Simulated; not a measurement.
# NbC (Fm-3m): phonon-mediated transition temperature, part 2 of 2

Each step names its level of theory.

So far, log mean phonon energy ħω_log (meV): step 2 (resistivity: LDA at its own relaxed cell) 29.7; step 3 (PBEsol, cell volume +1.6 %) 28.8.

## (4) Resistivity: the database cell, unrelaxed

The base functional is run at the starting cell, unrelaxed, so that the lattice constant is the database's and not the functional's.

This step: DFT PBE, scalar-relativistic, plane waves, PAW; PAW set soft_1.

Contents of input.yaml:

```yaml
crystal:
  lattice:
    - [0.0, 2.23455, 2.23455]
    - [2.23455, 0.0, 2.23455]
    - [2.23455, 2.23455, 0.0]
  atoms:
    - { symbol: Nb, position: [0.0, 0.0, 0.0] }
    - { symbol: C, position: [0.5, 0.5, 0.5] }
kpoints:
  mp_grid: { grid: [12, 12, 12] }
hamiltonian:
  xc: pbe
  pseudopotentials: { kind: paw, paw: { folder: soft_1 } }
scf:
  occupations: { method: methfessel_paxton, width: 0.2 }
output:
  eigenvalues: true
phonons:
  method: dfpt
  qmesh: [4, 4, 4]
  temperatures: { t_max: 1000, t_step: 50 }
  qpath:
    path:
      - [[0.0, 0.0, 0.0], [0.5, 0.0, 0.5], [0.625, 0.25, 0.625]]
      - [[0.375, 0.375, 0.75], [0.0, 0.0, 0.0], [0.5, 0.5, 0.5], [0.5, 0.25, 0.75], [0.5, 0.0, 0.5]]
    npoints: 6
  electrical_resistivity:
    mesh: [16, 16, 16]
    temperatures: [20.0, 50.0, 80.0, 100.0, 150.0, 200.0, 273.0, 300.0, 400.0, 500.0, 600.0, 800.0]
  superconductivity: { mesh: [16, 16, 16], eliashberg_equations: false }
```

Command:

```bash
> dft run input.yaml --threads 16 --pin off --max-ram 92160MiB --backend cuda --events-out ev --progress --plain --runs-dir out --max-vram 78GiB
```

Numbers of over 12 decimals in the logs are rounded to 6 here.

Log:

```text
[...]
Crystal: 2 atoms, lattice volume = 22.315 Å³
Basis set: ecut = 420 eV, 411 PW (Γ), exchange–correlation on 48×48×48 points (8 copies of the dense FFT grid, shifted against one another)
Bands: 13, of which v1, the nominal top of the filled ones, is band 9 counted from 1 (8 counted from 0)
Symmetry: 48 space group operations
k-points: 72 of 1728
[...]
SCF iter   1: F=—  HF=-4806.628197 eV  |F-HF|=—  |Δ(HF+E_count)|=         —  Δρ=1.67e-1  dr2=9.11e0  ethr=3.10e-3  ⟨swp⟩=5.0  Hψ=10262  notcnv=0
[...]
SCF iter   2: F=—  HF=-4805.583280 eV  |F-HF|=—  |Δ(HF+E_count)|=    1.04e0  S|Δr|=    0.00e0  Δρ=1.25e-1  dr2=5.11e0  ethr=3.10e-3  ⟨swp⟩=2.0  Hψ=2197  notcnv=0  defer=192
[...]
SCF iter   9: F=-4804.338996 eV  HF=-4804.338996 eV  |F-HF|=5.46e-12  |Δ(HF+E_count)|=  4.73e-11  S|Δr|=    0.00e0  Δρ=1.48e-7  dr2=6.36e-12  ethr=1.00e-12  ⟨swp⟩=8.8  Hψ=5433  notcnv=0
SCF 1 converged in 9 iterations: F = -4804.338996 eV  dr2 = 6.36e-12
[...]
SCF 2 converged in 9 iterations: F = -4804.338996 eV  dr2 = 6.31e-12
[...]
SCF converged after 9 iterations
[...]
vibrations of 64 cells: unjudged by the run; compare a larger repeat
[...]
--- Superconductivity: potentials and phonons of a 4×4×4 supercell ---
[...]
mesh         λ    ħω_log (meV)  μ* declared at (meV)
       16×16×16    0.8234          27.765               39.583
          8×8×8    0.8462          27.130               38.677
          4×4×4    0.9267          26.512               37.420
  λ by the species' shares of the modes' patterns: Nb 0.6268, C 0.1966
[...]
0.08     18.061        19.154             -             -             -             -              -
      0.10     15.998        16.870             -             -             -             -              -
      0.12     14.011        14.703             -             -             -             -              -
      0.13     13.049        13.664             -             -             -             -              -
      0.14     12.110        12.656             -             -             -             -              -
      0.16     10.310        10.737             -             -             -             -              -
      0.20      7.066         7.316             -             -             -             -              -
[...]
vibrations of 64 cells: unjudged by the run; compare a larger repeat
[...]
```

Wall time 18 s (1 × NVIDIA GB200 with 16 threads of Arm Neoverse V2, shared host); peak memory 2.6 GiB.

Numbers from this step:

| Quantity | Value |
| --- | --- |
| volume per atom | 11.16 Å³/atom |
| zero-point energy | 0.1386 eV/cell |
| highest frequency, solved or plainly interpolated | 630.6 cm⁻¹ |
| Debye temperature (second moment) | 786 K |
| resistivity at 300 K | 19.09 μΩ cm |
| coupling constant λ | 0.8234 |
| density of states at the Fermi level | 0.365 states/eV a spin and cell |
| log mean phonon energy ħω_log | 27.76 meV |
| transport coupling constant λ_tr | 1.066, 1.066, 1.066 (xx, yy, zz) |
| Drude plasma energy | 7.45, 7.45, 7.45 eV (xx, yy, zz) |
| resistivity times mean free path | 7.184, 7.184, 7.184 × 10⁻¹⁶ Ω m² (xx, yy, zz) |
| second-moment phonon energy ħω₂ | 39.58 meV |
| coupling λ by branch | 0.275, 0.193, 0.162, 0.0657, 0.0579, 0.07 (branches by rank of frequency) |

Transition temperatures:

```
  μ*  McMillan Tc (K)  Allen–Dynes Tc (K)
0.08             18.1                19.2
 0.1               16                16.9
0.12               14                14.7
0.13               13                13.7
0.14             12.1                12.7
0.16             10.3                10.7
 0.2             7.07                7.32
```

The Eliashberg function α²F has structure finer than the step of the table below, so its rows give means over 2.5 meV, whole bins alone (the curve runs from 0.316 to 80.5 meV). Peaks (meV: height): α²F 17.36: 0.583, 26.83: 0.724, 67.86: 0.683, 71.65: 1.01, 74.17: 0.643; α²F tr 21.78: 0.831, 26.20: 0.872, 72.28: 1.23, 74.17: 0.732.

Table of Eliashberg function α²F by phonon energy; means over each step:

```csv
phonon energy (meV),α²F,α²F tr
2.5,5.6e-6,0
5.0,2.6e-4,5.3e-5
7.5,9.9e-4,2.7e-4
10.0,0.00233,8.3e-4
12.5,0.0122,0.0146
15.0,0.161,0.244
17.5,0.499,0.725
20.0,0.495,0.745
22.5,0.487,0.672
25.0,0.481,0.583
27.5,0.513,0.591
30.0,0.0353,0.0327
32.5,0,0
35.0,0,0
37.5,0,0
40.0,0,0
42.5,0,0
45.0,0,0
47.5,0,0
50.0,0,0
52.5,0,0
55.0,0,0
57.5,0,0
60.0,0,0
62.5,0,0
65.0,0.0720,0.0562
67.5,0.583,0.525
70.0,0.585,0.578
72.5,0.666,0.778
75.0,0.488,0.569
77.5,0.326,0.399
```

The Eliashberg function α²F has structure finer than the step of the table below, so its rows give means over 2.5 meV, whole bins alone (the curve runs from 0.316 to 80.5 meV). Peaks (meV: height): α²F 17.36: 0.583, 26.83: 0.724, 67.86: 0.683, 71.65: 1.01, 74.17: 0.643; Nb 17.36: 0.579, 21.78: 0.573, 26.83: 0.714; C 67.86: 0.660, 71.65: 1.00, 74.17: 0.639.

Table of Eliashberg function α²F by phonon energy; means over each step:

| phonon energy (meV) | α²F | Nb | C |
| --- | --- | --- | --- |
| 2.5 | 5.6e-6 | 5.6e-6 | 0 |
| 5.0 | 2.6e-4 | 2.4e-4 | 2.3e-5 |
| 7.5 | 9.9e-4 | 9.0e-4 | 1.0e-4 |
| 10.0 | 0.00233 | 0.00209 | 2.4e-4 |
| 12.5 | 0.0122 | 0.0118 | 4.4e-4 |
| 15.0 | 0.161 | 0.160 | 9.5e-4 |
| 17.5 | 0.499 | 0.495 | 0.00323 |
| 20.0 | 0.495 | 0.491 | 0.00476 |
| 22.5 | 0.487 | 0.482 | 0.00459 |
| 25.0 | 0.481 | 0.474 | 0.00731 |
| 27.5 | 0.513 | 0.506 | 0.00730 |
| 30.0 | 0.0353 | 0.0350 | 3.0e-4 |
| 32.5 | 0 | 0 | 0 |
| 35.0 | 0 | 0 | 0 |
| 37.5 | 0 | 0 | 0 |
| 40.0 | 0 | 0 | 0 |
| 42.5 | 0 | 0 | 0 |
| 45.0 | 0 | 0 | 0 |
| 47.5 | 0 | 0 | 0 |
| 50.0 | 0 | 0 | 0 |
| 52.5 | 0 | 0 | 0 |
| 55.0 | 0 | 0 | 0 |
| 57.5 | 0 | 0 | 0 |
| 60.0 | 0 | 0 | 0 |
| 62.5 | 0 | 0 | 0 |
| 65.0 | 0.0720 | 0.00507 | 0.0669 |
| 67.5 | 0.583 | 0.0242 | 0.558 |
| 70.0 | 0.585 | 0.0112 | 0.574 |
| 72.5 | 0.666 | 0.00593 | 0.660 |
| 75.0 | 0.488 | 0.00299 | 0.485 |
| 77.5 | 0.326 | 9.7e-4 | 0.325 |

## (5) Summary of results

| Quantity | Value |
| --- | --- |
| meshes | q 4×4×4, k 12×12×12, scattering 16×16×16 |
| coupling constant λ | 0.823 |
| log mean phonon energy ħω_log | 27.8 meV |
| Allen–Dynes Tc at μ* = 0.1 | 16.9 K |
| Allen–Dynes Tc at μ* = 0.13 | 13.7 K |

In words: In the last run (PBE, database cell, q 4×4×4, k 12×12×12, scattering 16×16×16), with λ = 0.82 and ħω_log = 27.8 meV, Tc at μ* = 0.13 is 13 K by McMillan's formula and 14 K by Allen and Dynes's. Allen and Dynes's formula meets the measured 11.5 K at μ* near 0.15. Raising μ* from 0.10 to 0.16 lowers the Allen–Dynes value from 17 to 11 K. By the run's own test λ is not converged in the fine mesh: it moves by 3 % between the two finest. The run's transport test calls it not converged in the mesh; ρ(300 K) moves by 4 % in the component that moves most. λ of these runs moves by 3 to 3 % between their two finest meshes, and Tc by more, so small gaps between the runs or to the measured value rank nothing. Over the runs, λ takes the values 0.781, 0.792 and 0.823, in the order shown. μ* is a typed number, phonons are harmonic, and spin fluctuations are left out; at μ* = 0.13 McMillan's formula turns 1 % in λ into about 2.3 % in Tc.

Calculation against experiment:

| quantity | measured | Allen–Dynes, LDA, q 4×4×4, fine 16×16×16 | Allen–Dynes, PBEsol, q 4×4×4, fine 16×16×16 | Allen–Dynes, PBE, q 4×4×4, fine 16×16×16, database cell |
| --- | --- | --- | --- | --- |
| superconducting transition temperature (μ* = 0.13) (kelvin) | 11.5 | 12.80 (+11.3 %) | 12.90 (+12.2 %) | 13.70 (+19.1 %) |

Measured values from arxiv:2006.02321 (2020).

How well it matches: For the superconducting transition temperature, of the levels listed nearest comes Allen–Dynes, LDA, q 4×4×4, fine 16×16×16 (+11.3 %, fair agreement) and farthest Allen–Dynes, PBE, q 4×4×4, fine 16×16×16, database cell (+19.1 %, fair agreement). Limits of convergence are named above.

[Logs are printed without paths, hosts, clocks, repeated set-up lines and the standing remarks that a program may print on its own settings, such as how far it seeks lower states.]

[Hosts, paths, dates, database ids (printed as entryN), source tags and the programs' standing remarks are cut or masked in the printed files.]
